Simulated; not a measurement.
Entries from a set of simulations; values are calculated unless marked as measured.

## BaBi3 (Pm-3m): electron–phonon coupling and resistivity

The structure is cubic, space group Pm-3m (No. 221). Conventional cell: a = 5.055 Å, b = 5.055 Å, c = 5.055 Å, α = 90.00°, β = 90.00°, γ = 90.00°. Nearest to Ba lie 12 Bi at 3.57 Å. Nearest to Bi lie 8 Bi at 3.57 Å and 4 Ba at 3.57 Å. Farther neighbours are not listed.

```yaml
method: DFT PBEsol, scalar-relativistic, plane waves, PAW
program: unnamed code
settings_of_one_run: cutoff 420 eV, 6×6×6 k-mesh, Methfessel-Paxton occupations, smearing width 0.2 eV, 8×8×8 scattering mesh, 2×2×2 q-mesh
cost: 6 runs, 8.4 min in all on 8 threads of Arm Neoverse V2, shared host (the runs of this entry)
notes: The program’s warnings: eigensolver not converged. The resistivity is not converged: the component that moves most changes by 59 % between the two finest meshes at 300 K. No spin–orbit coupling, which matters for Bi. At 800 K the mean free path from ρℓ/ρ falls to about 1.0 nm in the direction where it is shortest, a few atomic spacings, where real metals begin to saturate below the Boltzmann values. In the run quoted no mode is imaginary at the wavevectors of the 2×2×2 mesh; wavevectors off that mesh are interpolated. Only scattering by harmonic phonons counts; impurities, grain boundaries and thermal expansion are left out.
run: PBEsol, q 2×2×2, k 6×6×6, scattering 8×8×8
coupling_constant_lambda: 1.44
log_mean_phonon_energy_omega_log: 3.34 meV
states_at_the_fermi_level: 1.05 states/eV/spin/cell
resistivity_at_300_k: 48.0 μΩ cm
drude_plasma_energy: 6.07 eV
resistivity_times_mean_free_path: 13.4 × 10⁻¹⁶ Ω m²
hall_coefficient_at_300_k: 28 × 10⁻¹¹ m³/C
change_between_its_two_finest_scattering_meshes: λ 4 %, resistivity at 300 K 59 %
time_of_that_run: 3.7 min
```

On the last rung that gave a resistivity at the base settings (q 2×2×2, k 6×6×6, scattering 8×8×8), BaBi3 (Pm-3m) has λ = 1.4 and a phonon-limited resistivity of 48.0 μΩ cm at 300 K.

[Logs are printed without paths, hosts, clocks, repeated set-up lines and the standing remarks that a program may print on its own settings, such as how far it seeks lower states.]

[Hosts, paths, dates, database ids (printed as entryN), source tags and the programs' standing remarks are cut or masked in the printed files.]
